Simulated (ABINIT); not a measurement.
**Dielectric function and optical constants of LiBr**

Wanted: where LiBr starts to absorb, how strongly, and its refractive index.

Main program and level: ABINIT 10.8.3; DFT, PBE, plane waves with norm-conserving potentials (PseudoDojo 0.4.1), scalar-relativistic, independent-particle linear optical response without local fields.

### Step 1. The structure

The structure is cubic, space group Fm-3m (No. 225). The conventional cell has a = 5.501 Å, b = 5.501 Å, c = 5.501 Å, α = 90.00°, β = 90.00°, γ = 90.00°. Nearest to Br lie 6 Li at 2.75 Å. Nearest to Li lie 6 Br at 2.75 Å. Farther neighbours and most contacts between anions are not listed.

### Step 2. Ground state, bands and velocity matrix elements

The self-consistent density comes first; it also tells whether there is a gap, which decides the occupations and the need for a Drude term.

This step: DFT, PBE, plane waves with norm-conserving potentials (PseudoDojo 0.4.1), scalar-relativistic, ground state, bands at fixed density and velocity matrix elements (ABINIT 10.8.3).

Input file run.abi:

```
# ground state, bands on a dense mesh, and the derivatives d/dk of the wave functions
ndtset 3

ngkpt1 7 7 7
shiftk1 0.0 0.0 0.0
tolvrs1 1.0d-12
nband1 9
prtden1 1

iscf2 -2
getden2 1
ngkpt2 10 10 10
shiftk2 0.0 0.0 0.0
kptopt2 1
nband2 23
nbdbuf2 4
tolwfr2 1.0d-14

optdriver3 8
wfk_task3 "wfk_ddk"
prtevk3 1
getwfk3 2
getden3 1
iscf3 -2
ngkpt3 10 10 10
shiftk3 0.0 0.0 0.0
kptopt3 1
nband3 23

nshiftk 1
occopt 3
tsmear 0.001837
ecut 45.0
nstep 80
iomode 3
chksymbreak 0
chkprim 0
chksymtnons 0
acell 3*1.0 Angstrom
rprim
  0.000000000000 2.750650000000 2.750650000000
  2.750650000000 0.000000000000 2.750650000000
  2.750650000000 2.750650000000 0.000000000000
natom 2
ntypat 2
znucl 35 3
typat 1 2
xred
  0.500000000000 0.500000000000 0.500000000000
  0.000000000000 0.000000000000 0.000000000000
pseudos "Br.upf, Li.upf"
```

The run is started by

```
> mpirun -n 4 abinit run.abi
```

Numbers of over 12 decimals in the logs are rounded to 6 here.

Output:

```text
DATASET    1 : space group Fm -3 m (#225); Bravais cF (face-center cubic)
 DATASET    2 : space group Fm -3 m (#225); Bravais cF (face-center cubic)
 DATASET    3 : space group Fm -3 m (#225); Bravais cF (face-center cubic)
            ngfft          48      48      48
                         0.06997    0.06997    0.06997    0.03499    0.01749    0.06997
                         0.06997    0.03499    0.01749    0.03499    0.06997    0.13994
                         0.00600    0.02400    0.02400    0.02400    0.02400    0.02400
                         0.02400    0.02400    0.01200    0.00600    0.02400    0.02400
                         0.02400    0.02400    0.02400    0.01200    0.00600    0.02400
                         0.02400    0.02400    0.01200    0.00600    0.02400    0.01200
                         0.00300    0.02400    0.04800    0.04800    0.02400    0.02400
                         0.04800    0.04800    0.04800    0.02400    0.02400    0.04800
                         0.02400    0.01200    0.02400    0.02400    0.01200
                         0.00600    0.02400    0.02400    0.02400    0.02400    0.02400
                         0.02400    0.02400    0.01200    0.00600    0.02400    0.02400
                         0.02400    0.02400    0.02400    0.01200    0.00600    0.02400
                         0.02400    0.02400    0.01200    0.00600    0.02400    0.01200
                         0.00300    0.02400    0.04800    0.04800    0.02400    0.02400
                         0.04800    0.04800    0.04800    0.02400    0.02400    0.04800
                         0.02400    0.01200    0.02400    0.02400    0.01200
== DATASET  1 ==================================================================
 Real(R)+Recip(G) space primitive vectors, cartesian coordinates (Bohr,Bohr^-1):
 R(1)=  0.0000000  5.1979752  5.1979752  G(1)= -0.0961913  0.0961913  0.0961913
 R(2)=  5.1979752  0.0000000  5.1979752  G(2)=  0.0961913 -0.0961913  0.0961913
 R(3)=  5.1979752  5.1979752  0.0000000  G(3)=  0.0961913  0.0961913 -0.0961913
 Unit cell volume ucvol=  2.8088762E+02 bohr^3
 Angles (23,13,12)=  6.00000000E+01  6.00000000E+01  6.00000000E+01 degrees
 getcut: wavevector=  0.0000  0.0000  0.0000  ngfft=  48  48  48
     iter   Etot(hartree)      deltaE(h)  residm     vres2
 ETOT  1  -23.037978020423    -2.304E+01 4.133E-02 3.605E+01
 ETOT  2  -23.051072656457    -1.309E-02 4.944E-04 1.756E+00
 ETOT  3  -23.051157422437    -8.477E-05 3.718E-05 1.184E-01
 ETOT  4  -23.051159130001    -1.708E-06 3.128E-06 5.302E-03
 ETOT  5  -23.051159232376    -1.024E-07 9.683E-07 1.656E-04
 ETOT  6  -23.051159235310    -2.934E-09 5.517E-08 3.739E-06
 ETOT  7  -23.051159235411    -1.011E-10 1.867E-08 1.173E-07
 ETOT  8  -23.051159235415    -3.315E-12 1.083E-09 8.421E-10
 ETOT  9  -23.051159235415     6.395E-14 3.842E-10 4.639E-12
 ETOT 10  -23.051159235415    -1.528E-13 2.184E-11 3.689E-14
 At SCF step   10       vres2   =  3.69E-14 < tolvrs=  1.00E-12 =>converged.
 Cartesian components of stress tensor (hartree/bohr^3)
  sigma(1 1)= -4.36420110E-06  sigma(3 2)=  0.00000000E+00
  sigma(2 2)= -4.36420110E-06  sigma(3 1)=  0.00000000E+00
  sigma(3 3)= -4.36420110E-06  sigma(2 1)=  0.00000000E+00
 Mean square residual over all n,k,spin=   13.271E-14; max=  21.835E-12
 Fermi (or HOMO) energy (hartree) =   0.11707   Average Vxc (hartree)=  -0.31326
 Eigenvalues (hartree) for nkpt=  20  k points:
 kpt#   1, nband=  9, wtk=  0.00292, kpt=  0.0000  0.0000  0.0000 (reduced coord)
  -1.60712   -0.47085    0.02281    0.02281    0.02281    0.20427    0.40938    0.40938
   2.00000    2.00000    2.00000    2.00000    2.00000    0.00000    0.00000    0.00000
kinetic             :  9.59042885219394E+00
hartree             :  3.26762277417160E+00
xc                  : -6.89983736958402E+00
Ewald energy        : -1.49909710692420E+01
psp_core            :  5.12382542197280E-01
local_psp           : -1.20895510905190E+01
non_local_psp       : -2.44123387463241E+00
internal            : -2.30511592354147E+01
'-kT*entropy'       :  7.83095559767123E-16
total_energy        : -2.30511592354147E+01
total_energy_eV     : -6.27253997372481E+02
 Cartesian components of stress tensor (hartree/bohr^3)
  sigma(1 1)= -4.36420110E-06  sigma(3 2)=  0.00000000E+00
  sigma(2 2)= -4.36420110E-06  sigma(3 1)=  0.00000000E+00
  sigma(3 3)= -4.36420110E-06  sigma(2 1)=  0.00000000E+00
-Cartesian components of stress tensor (GPa)         [Pressure=  1.2840E-01 GPa]
== DATASET  2 ==================================================================
 Real(R)+Recip(G) space primitive vectors, cartesian coordinates (Bohr,Bohr^-1):
 R(1)=  0.0000000  5.1979752  5.1979752  G(1)= -0.0961913  0.0961913  0.0961913
 R(2)=  5.1979752  0.0000000  5.1979752  G(2)=  0.0961913 -0.0961913  0.0961913
 R(3)=  5.1979752  5.1979752  0.0000000  G(3)=  0.0961913  0.0961913 -0.0961913
 Unit cell volume ucvol=  2.8088762E+02 bohr^3
 Angles (23,13,12)=  6.00000000E+01  6.00000000E+01  6.00000000E+01 degrees
 getcut: wavevector=  0.0000  0.0000  0.0000  ngfft=  48  48  48
 Mean square residual over all n,k,spin=   39.491E-16; max=  99.835E-16
 Eigenvalues (hartree) for nkpt=  47  k points:
 kpt#   1, nband= 23, wtk=  0.00100, kpt=  0.0000  0.0000  0.0000 (reduced coord)
  -1.60712   -0.47085    0.02281    0.02281    0.02281    0.20427    0.40938    0.40938
   0.40938    0.47296    0.47296    0.47296    0.50908    0.50908    0.53548    0.84092
   1.10433    1.10433    1.10433    1.12619    1.12619    1.12619    1.24618
== DATASET  3 ==================================================================
            ngfft          48      48      48
                         0.06997    0.06997    0.06997    0.03499    0.01749    0.06997
                         0.06997    0.03499    0.01749    0.03499    0.06997    0.13994
[...]
0.00300    0.02400    0.04800    0.04800    0.02400    0.02400
                         0.04800    0.04800    0.04800    0.02400    0.02400    0.04800
                         0.02400    0.01200    0.02400    0.02400    0.01200
                         0.00600    0.02400    0.02400    0.02400    0.02400    0.02400
                         0.02400    0.02400    0.01200    0.00600    0.02400    0.02400
                         0.02400    0.02400    0.02400    0.01200    0.00600    0.02400
                         0.02400    0.02400    0.01200    0.00600    0.02400    0.01200
                         0.00300    0.02400    0.04800    0.04800    0.02400    0.02400
                         0.04800    0.04800    0.04800    0.02400    0.02400    0.04800
                         0.02400    0.01200    0.02400    0.02400    0.01200
[shortened to cell, iterations, levels, energies and stress; the echo of variables, forces, comments, warnings and credits are left out]
```

Wall time 24 s (4 MPI ranks of Arm Neoverse V2, shared host); peak memory 0.11 GiB.

Numbers from this step:

- total energy: -23.05 Ha
- gap on the k-mesh: 4.934 eV
- direct gap on the mesh: 4.938 eV

There is a gap, 4.93 eV on this mesh (points off the mesh can give less), so no carriers' term is needed.

### Step 3. Optical response

With the density converged, the vertical transitions are summed over the zone.

This step: DFT, PBE, plane waves with norm-conserving potentials (PseudoDojo 0.4.1), scalar-relativistic, independent-particle linear optical response without local fields (ABINIT 10.8.3).

Input file optic.abi:

```
&FILES
 ddkfile_1 = 'runo_DS3_1_EVK.nc',
 ddkfile_2 = 'runo_DS3_2_EVK.nc',
 ddkfile_3 = 'runo_DS3_3_EVK.nc',
 wfkfile = 'runo_DS2_WFK.nc'
/
&PARAMETERS
 broadening = 0.001470,
 domega = 0.0014700,
 maxomega = 0.58799,
 scissor = 0.0,
 tolerance = 0.002,
 nband_sum = 19
/
&COMPUTATIONS
 num_lin_comp = 1,
 lin_comp = 11,
 num_nonlin_comp = 0,
 num_linel_comp = 0,
 num_nonlin2_comp = 0
/
```

The run is started by

```
> optic optic.abi
```

Output:

```text

 OPTIC has originally been developed by
 S. Sharma, J. K. Dewhurst and C. Ambrosch-Draxl, Phys. Rev. B 67, 165332 (2003), and
 S. Sharma and C. Ambrosch-Draxl, Physica Scripta T 109 (2004).

 rprimd(bohr)      =   0.00000   5.19798   5.19798
                       5.19798   0.00000   5.19798
                       5.19798   5.19798   0.00000
 natom             =       2
 nkpt,mband        =      47      23
 ecut              =  45.00000 Ha
 newocc: new Fermi energy is       0.095300 , with nelect=     10.000000, Number of bisection calls: 5
 Fermi level: 2.5933  (eV)

 fermie            =   0.09530 Ha   2.59325 eV
 Scissor shift     =   0.00000 Ha
 Tolerance on closeness to singularities     =   0.00200 Ha
 Smearing factor      =   0.00147 Ha
 Will use the antiresonant approximation (meaning that the antiresonant terms are neglected)
 Will not perform the bands decomposition
 linear coeffs to be calculated :
 11
 non-linear coeffs to be calculated :

 electronic part of electro-optic coeffs to be calculated :

 non-linear coeffs (V2) to be calculated :

 linear optic matrix elements will be printed :0
 optic : Call pmat2cart
 No scissor shift to be applied. Returning to main optic routine.
 optic : Call linopt
  linopt            1           1
 calculated the component:           1           1   of dielectric function
  with broadening:         (0.000000,1.46999999999999995E-003)
 and scissors shift:   0.000000
 energy window:   73.782090      eV   2.711442      Ha
 optic : Call nlinopt
 optic : Call linelop
 optic : Call nonlinopt

================================================================================

 Calculation completed.
-
program: optic
version: 10.8.3
start_datetime:
end_datetime:
overall_cpu_time:           0.1
overall_wall_time:           0.1
mpi_procs: 1
omp_threads: 1
...
```

Elapsed: 0.58 s, on 1 thread; peak memory 0.05 GiB.

Read-outs, printed or worked out from the files:

| Item | Value |
| --- | --- |
| electronic dielectric constant ε∞, mean over x, y and z (by symmetry where fewer were run) | 3.731 |

The Im ε, E ∥ x has structure finer than the step of the table below, so its rows give means over 0.5 eV, whole bins alone (the curve runs from 0.0400 to 15.9 eV). Peaks (eV: height): 6.36: 8.32, 7.20: 11.1, 7.48: 7.59, 7.92: 13.4, 8.52: 9.19, 9.00: 10.9, 9.16: 8.85.

Sum at mesh points, not converged in k; values under the direct gap are tails of Lorentzian lines. Im ε, E ∥ x against photon energy; means over each step:

```csv
photon energy (eV),"Im ε, E ∥ x"
0.5,0.00165
1.0,0.00339
1.5,0.00534
2.0,0.00764
2.5,0.0105
3.0,0.0143
3.5,0.0199
4.0,0.0289
4.5,0.0502
5.0,0.234
5.5,0.938
6.0,2.55
6.5,5.50
7.0,5.30
7.5,6.39
8.0,6.52
8.5,6.07
9.0,8.41
9.5,5.62
10.0,5.35
10.5,4.03
11.0,3.04
11.5,2.01
12.0,2.03
12.5,0.817
13.0,1.08
13.5,0.712
14.0,0.703
14.5,0.608
15.0,0.733
15.5,0.826
```

The reflectivity at normal incidence, E ∥ x has structure finer than the step of the table below, so its rows give means over 0.5 eV, whole bins alone (the curve runs from 0.0400 to 15.9 eV). Peaks (eV: height): 8.00: 57.2, 10.92: 56.3, 11.48: 59.9, 12.16: 60.6, 12.36: 69.1, 12.56: 67.7, 13.40: 54.7.

Sum at mesh points, not converged in k. Table of reflectivity at normal incidence, E ∥ x by photon energy; means over each step:

| photon energy (eV) | reflectivity at normal incidence, E ∥ x (%) |
| --- | --- |
| 0.5 | 10.1 |
| 1.0 | 10.3 |
| 1.5 | 10.5 |
| 2.0 | 10.8 |
| 2.5 | 11.2 |
| 3.0 | 11.8 |
| 3.5 | 12.5 |
| 4.0 | 13.5 |
| 4.5 | 15.1 |
| 5.0 | 17.5 |
| 5.5 | 20.3 |
| 6.0 | 24.0 |
| 6.5 | 27.1 |
| 7.0 | 26.9 |
| 7.5 | 28.1 |
| 8.0 | 35.2 |
| 8.5 | 27.6 |
| 9.0 | 38.2 |
| 9.5 | 39.1 |
| 10.0 | 41.2 |
| 10.5 | 40.6 |
| 11.0 | 46.3 |
| 11.5 | 47.7 |
| 12.0 | 48.0 |
| 12.5 | 61.9 |
| 13.0 | 37.2 |
| 13.5 | 46.5 |
| 14.0 | 34.8 |
| 14.5 | 26.8 |
| 15.0 | 18.3 |
| 15.5 | 24.1 |

The loss function −Im 1/ε at q → 0, E ∥ x has structure finer than the step of the table below, so its rows give means over 0.5 eV, whole bins alone (the curve runs from 0.0400 to 15.9 eV). Peaks (eV: height): 12.80: 1.19, 13.88: 1.86, 14.24: 1.50, 14.44: 1.83, 14.72: 2.10, 15.20: 1.86, 15.72: 1.83.

Sum at mesh points, not converged in k; values under the direct gap are tails of Lorentzian lines. Loss function −Im 1/ε at q → 0, E ∥ x against energy loss; means over each step:

```
energy loss (eV)  loss function −Im 1/ε at q → 0, E ∥ x
             1.5                                 3.6e-4
             2.0                                 5.0e-4
             2.5                                 6.5e-4
             3.0                                 8.2e-4
             3.5                                0.00103
             4.0                                0.00131
             4.5                                0.00187
             5.0                                0.00655
             5.5                                 0.0195
             6.0                                 0.0377
             6.5                                 0.0821
             7.0                                 0.0701
             7.5                                  0.102
             8.0                                  0.176
             8.5                                  0.103
             9.0                                  0.114
             9.5                                  0.171
            10.0                                  0.167
            10.5                                  0.207
            11.0                                  0.217
            11.5                                  0.281
            12.0                                  0.263
            12.5                                  0.304
            13.0                                  0.664
            13.5                                  0.689
            14.0                                   1.09
            14.5                                   1.50
            15.0                                   1.36
            15.5                                   1.17
```

Optical constants at common wavelengths, from n + ik = √ε:

```
wavelength (nm)     n      k  R (%)     1/α
            800  1.96  0.001   10.5   45 µm
            633  1.97  0.002   10.7   27 µm
            532  1.99  0.002   11.0   18 µm
            365  2.08  0.004   12.3  6.6 µm
            308  2.17  0.007   13.6  3.6 µm
            248  2.38  0.048   16.7  407 nm
            193  2.32  1.369   28.0   11 nm
```

Below the direct gap, k and the depth come from the tails of the Lorentzian lines, not from transitions.

Rows near the edge hang on the gap, which this functional as a rule makes too small, and phonon-assisted absorption is left out.

### Step 4. Summary of results

* electronic dielectric constant ε∞, mean over x, y and z (by symmetry where fewer were run) (independent particles): 3.73

At this level (PBE, independent particles) LiBr has ε∞ = 3.73 and n = 1.94 at 1550 nm. On the mesh the gap is 4.93 eV and the least direct gap 4.94 eV. Excitons and phonon-assisted transitions are missing, and so are local fields; PBE gaps are as a rule too small, which pulls the onset down and ε∞ up. The sum runs over mesh points 0.20 Å⁻¹ apart with no interpolation, so peaks are partly noise of the mesh and static values carry its error.

[Logs are printed without paths, hosts, clocks, repeated set-up lines and the standing remarks that a program may print on its own settings, such as how far it seeks lower states.]

[Hosts, paths, dates, database ids (printed as entryN), source tags and the programs' standing remarks are cut or masked in the printed files.]
